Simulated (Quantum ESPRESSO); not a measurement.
# Ti K ELNES/XANES of CaTiO3 (perovskite at 1598 K, I4/mcm) from DFT, part 2 of 4

What does one-electron theory with a core hole give for the Ti K edge of CaTiO3 (perovskite at 1598 K, I4/mcm)?

Quantum ESPRESSO 7.5; X-ray absorption near-edge structure, plane-wave PAW PBEsol, one-electron final states by a Lanczos continued fraction.

So far. Step 2 (The field without a hole): The mesh shows a gap of 1.83 eV, so the hole is first treated in a charged cell, without the excited electron. Step 3 (Spectrum without a core hole, Ti atom 1): Main maxima below 30 eV (height): 4.2 eV (0.44), 13.9 eV (4.29), 22.7 eV (4.66) and 25.7 eV (2.79). A K edge sees empty p states. The first eV above the zero hold little dipole weight, as the lowest empty bands are of d character; the main edge, of 4p character, rises through 0.6 near 12 eV above the zero.

### 6. The atom with a core hole

Level of this step: all-electron atom with a core hole and its PAW potential, PBEsol, scalar-relativistic (Quantum ESPRESSO).

The frozen core must hold the hole, so the absorber gets a data set of its own.

The input, Ti.pbesol-nx-kjpaw-1sch.ld1.in:

```
&input
   title='Ti', zed=22., rel=1, iswitch=3, dft='PBESOL',
   config='1s1 2s2 2p6 3s2 3p6 4s2 4p0 3d3'
/
&inputp
   file_pseudopw='Ti.pbesol-nx-kjpaw-1sch.UPF', author='',
   lpaw=.true.,
   pseudotype=3,
   lloc=-1,
   rcloc=2.55,
   which_augfun='PSQ',
   rmatch_augfun_nc=.true.,
   nlcc=.true.,
   new_core_ps=.true.,
   rcore=1.3,
   tm=.true.,
   zval=5,
   lgipaw_reconstruction=.true., use_paw_as_gipaw=.true.
/
6
4S  1  0  2.00  0.00  2.00  2.75  0.0
4S  1  0  0.00  3.00  2.00  2.75  0.0
4P  2  1  0.00  0.00  2.00  2.75  0.0
4P  2  1  0.00  3.00  2.00  2.75  0.0
3D  3  2  3.00  0.00  1.20  2.30  0.0
3D  3  2  0.00  0.30  1.20  2.30  0.0
```

The run is started by

```bash
$ ld1.x < Ti.pbesol-nx-kjpaw-1sch.ld1.in > Ti.pbesol-nx-kjpaw-1sch.ld1.out
```

The program printed:

```text
     [... banner and references ...]
PAW data will be used for GIPAW calculation
     --------------------------- All-electron run ----------------------------

     Ti
     scalar relativistic calculation

     atomic number is 22.00
     dft =PBESOL   lsd =0 sic =0 latt =0  beta=0.20 tr2=1.0E-14
     Exchange-correlation= PBESOL
                           (   1   4  10   8   0   0   0)
     mesh =1177 r(mesh) = 100.37945 a.u. xmin = -7.00 dx = 0.01250
     1 Ry =  13.60569312 eV, c = 137.03599908

     n l     nl                  e(Ry)          e(Ha)          e(eV)
     1 0     1S 1( 1.00)      -375.2499      -187.6250     -5105.5354
     2 0     2S 1( 2.00)       -42.9929       -21.4965      -584.9488
     2 1     2P 1( 6.00)       -36.9039       -18.4519      -502.1028
[...]
final scf error:  7.8E-15 reached in  34 iterations

     Etot =   -1339.233061 Ry,    -669.616530 Ha,  -18221.194046 eV

     Ekin =    1348.218736 Ry,     674.109368 Ha,   18343.450390 eV
     Encl =   -3264.281020 Ry,   -1632.140510 Ha,  -44412.805822 eV
     Eh   =     647.016549 Ry,     323.508274 Ha,    8803.108610 eV
     Exc  =     -70.187326 Ry,     -35.093663 Ha,    -954.947223 eV

     normalization and overlap integrals

     s(1S/1S) =  1.000000  <r> =   0.0687  <r2> =    0.0063  r(max) =   0.0449
     s(1S/2S) = -0.002294
     s(1S/3S) = -0.000832
     s(1S/4S) = -0.000221
     s(2S/2S) =  1.000000  <r> =   0.3142  <r2> =    0.1166  r(max) =   0.2616
[...]
s(2P/2P) =  1.000000  <r> =   0.2753  <r2> =    0.0933  r(max) =   0.2089
     s(2P/3P) = -0.000379
     s(2P/4P) = -0.000073
     s(3S/3S) =  1.000000  <r> =   0.9642  <r2> =    1.0732  r(max) =   0.8365
[...]
Ekin =    1348.218736 Ry,     674.109368 Ha,   18343.450390 eV
     Encl =   -3264.281020 Ry,   -1632.140510 Ha,  -44412.805822 eV
     Eh   =     647.016549 Ry,     323.508274 Ha,    8803.108610 eV
     Exc  =     -70.187326 Ry,     -35.093663 Ha,    -954.947223 eV

     normalization and overlap integrals

[...]
s(2S/4S) = -0.000124
     s(2P/2P) =  1.000000  <r> =   0.2753  <r2> =    0.0933  r(max) =   0.2089
     s(2P/3P) = -0.000379
     s(2P/4P) = -0.000073
     s(3S/3S) =  1.000000  <r> =   0.9642  <r2> =    1.0732  r(max) =   0.8365
     s(3S/4S) = -0.000070
     s(3P/3P) =  1.000000  <r> =   1.0188  <r2> =    1.2243  r(max) =   0.8470
     s(3P/4P) = -0.000043
     s(4S/4S) =  1.000000  <r> =   3.3909  <r2> =   13.2806  r(max) =   2.8122
     s(4P/4P) =  1.000000  <r> =   4.6492  <r2> =   25.6325  r(max) =   3.6563
     s(3D/3D) =  1.000000  <r> =   1.4284  <r2> =    2.7640  r(max) =   0.8904

     ------------------------ End of All-electron run ------------------------

     ---------------------- Testing the pseudopotential ----------------------

     Ti
     scalar relativistic calculation

     atomic number is 22.00   valence charge is  5.00
     dft = SLA  PW   PSX  PSC   lsd =0 sic =0 latt =0  beta=0.20 tr2=1.0E-14
     mesh =1177 r(mesh) = 100.37945 xmin = -7.00 dx = 0.01250

     n l     nl             e AE (Ry)        e PS (Ry)    De AE-PS (Ry)
[...]
2 1     4P   1( 0.00)       -0.10859       -0.10859       -0.00000
     3 2     3D   1( 3.00)       -0.40361       -0.40361        0.00000

     eps = 6.3E-18  iter =  4

     Etot =   -1339.233061 Ry,    -669.616530 Ha,  -18221.194046 eV
     Etotps =   -77.014915 Ry,     -38.507457 Ha,   -1047.841295 eV

     Ekin =      31.064069 Ry,      15.532034 Ha,     422.648189 eV
     Encl =     -48.927781 Ry,     -24.463890 Ha,    -665.696372 eV
     Ehrt =      11.036122 Ry,       5.518061 Ha,     150.154092 eV
     Ecxc =     -70.187325 Ry,     -35.093662 Ha,    -954.947204 eV
     (Ecc =     -16.411763 Ry,      -8.205882 Ha,    -223.293415 eV)

     ---------------------- End of pseudopotential test ----------------------
```

Wall time 0.81 s (1 MPI rank of Arm Neoverse V1, shared host); peak memory 0.13 GiB.

Removing the core electron and adding it to the valence shell costs the free atom 4979.2 eV.

### 7. Cell with FCH, Ti atom 1

The holes are 5.5 Å apart. The excited electron is left out and a uniform background balances the charge.

The input, scf.in:

```
&control
   calculation='scf', prefix='x', pseudo_dir='../pp', outdir='tmp', tprnfor=.true.
/
&system
   ibrav=0, nat=10, ntyp=4, nbnd=36
   ecutwfc=47, ecutrho=360
   occupations='fixed'
   tot_charge=1
/
&electrons
   conv_thr=1.0e-07, electron_maxstep=120
   mixing_beta=0.5
/
ATOMIC_SPECIES
Ti0 1.0 Ti.pbesol-nx-kjpaw-1sch.UPF
Ti 1.0 Ti.pbesol-nx-kjpaw.UPF
Ca 1.0 Ca.pbesol-spn-kjpaw.UPF
O 1.0 O.pbesol-n-kjpaw.UPF
CELL_PARAMETERS angstrom
  -5.49840000 0.00000000 0.00000000
  0.00000000 5.49840000 0.00000000
  2.74920000 -2.74920000 -3.89140000
ATOMIC_POSITIONS crystal
Ti0  0.50000000 0.50000000 0.00000000
Ti   0.00000000 0.00000000 0.00000000
Ca   0.25000000 0.75000000 0.50000000
Ca   0.75000000 0.25000000 0.50000000
O    0.27160000 0.77160000 0.00000000
O    0.22840000 0.27160000 0.00000000
O    0.72840000 0.22840000 0.00000000
O    0.77160000 0.72840000 0.00000000
O    0.25000000 0.25000000 0.50000000
O    0.75000000 0.75000000 0.50000000
K_POINTS automatic
5 5 5 0 0 0
```

The run is started by

```bash
$ OMP_NUM_THREADS=1 mpirun --oversubscribe --bind-to none -np 4 pw.x -nk 4 -in scf.in > scf.out
```

The program printed:

```text
     [... banner and references ...]
[banner, memory and clock lines left out]
using ibrav=0 with symmetry is DISCOURAGED, use correct ibrav instead

     G-vector sticks info

     bravais-lattice index     =            0
     lattice parameter (alat)  =      10.3905  a.u.
     unit-cell volume          =     793.9171 (a.u.)^3
     number of atoms/cell      =           10
     number of atomic types    =            4
     number of electrons       =        64.00
     number of Kohn-Sham states=           36
     kinetic-energy cutoff     =      47.0000  Ry
     charge density cutoff     =     360.0000  Ry
     scf convergence threshold =      1.0E-07
     mixing beta               =       0.5000
     number of iterations used =            8  plain     mixing
     Exchange-correlation= SLA  PW   PSX  PSC
                           (   1   4  10   8   0   0   0)

     celldm(1)=  10.390470  celldm(2)=   0.000000  celldm(3)=   0.000000
     celldm(4)=   0.000000  celldm(5)=   0.000000  celldm(6)=   0.000000

     crystal axes: (cart. coord. in units of alat)
               a(1) = (  -1.000000   0.000000   0.000000 )
               a(2) = (   0.000000   1.000000   0.000000 )
               a(3) = (   0.500000  -0.500000  -0.707733 )

     reciprocal axes: (cart. coord. in units 2 pi/alat)
               b(1) = ( -1.000000  0.000000 -0.706481 )
               b(2) = (  0.000000  1.000000 -0.706481 )
               b(3) = (  0.000000  0.000000 -1.412962 )

     PseudoPot. #1 for Ti:     Pseudo is Projector augmented-wave + core cor, Zval =  5.0

     PseudoPot. #2 for Ti:     Pseudo is Projector augmented-wave + core cor, Zval =  4.0

[...]
Davidson diagonalization with overlap
     ethr =  2.19E-10,  avg # of iterations =  4.9

     total energy              =    -675.74417405 Ry
     estimated scf accuracy    <       0.00000011 Ry

     iteration # 23     ecut=    47.00 Ry     beta= 0.50
     Davidson diagonalization with overlap
     ethr =  1.69E-10,  avg # of iterations =  5.5

     End of self-consistent calculation

          k = 0.0000 0.0000-0.0000 (  4285 PWs)   bands (ev):

   -31.2814 -31.2633 -12.4067 -12.4004 -12.4004 -12.3290 -12.3290 -12.3101
   -10.3369  -9.2428  -9.1946  -9.0499  -9.0148  -9.0148   2.3386   2.6075
     2.6293   2.8728   2.8728   2.8860   3.9647   3.9757   3.9757   6.0552
     6.0886   6.0886   6.6875   6.7048   6.7048   7.0112   7.1011   7.1011
     7.7046   7.7364   7.7364   9.7932

     [... bands of 20 further k-points ...]

     highest occupied, lowest unoccupied level (ev):     7.1270    7.7046

!    total energy              =    -675.74417410 Ry
     total all-electron energy =     -6665.824168 Ry
     estimated scf accuracy    <          2.6E-09 Ry

     The total energy is the sum of the following terms:
     one-electron contribution =     -66.00327770 Ry
     hartree contribution      =      73.90216224 Ry
     xc contribution           =    -109.84817917 Ry
     ewald contribution        =    -291.53548772 Ry
     one-center paw contrib.   =    -282.25939174 Ry

     convergence has been achieved in  23 iterations

     Forces acting on atoms (cartesian axes, Ry/au):

     atom    1 type  1   force =     0.00000000    0.00000000   -0.00000000
     atom    2 type  2   force =     0.00000000    0.00000000   -0.00000000
     atom    3 type  3   force =     0.00000000    0.00000000   -0.00000000
[...]
atom    9 type  4   force =     0.00000000    0.00000000   -0.05551987
     atom   10 type  4   force =     0.00000000    0.00000000    0.05551987

     Total force =     0.133539     Total SCF correction =     0.000063

     XML data file, charge density, pseudopotentials, collected wavefunctions
```

It took 1.7 min on 4 MPI ranks; peak memory 0.21 GiB; 6.8 min of CPU time.

Energy with the hole: -90693.158 eV, cores included.

(Part 2 of 4 ends here.)

[Banner, clock and machine lines of the logs are left out without a mark of their own.]

[Logs are printed without paths, hosts, clocks, repeated set-up lines and the standing remarks that a program may print on its own settings, such as how far it seeks lower states.]

[Hosts, paths, dates, database ids (printed as entryN), source tags and the programs' standing remarks are cut or masked in the printed files.]

[Lists of maxima count a maximum above −3 eV only where it reaches 4 % of the highest in the window and stands out from its surroundings by 2 % of it (1.5 % where it reaches 55 %); shoulders and weaker maxima are passed over, and of the rest the first, up to two pre-edge ones and the few strongest are named.]
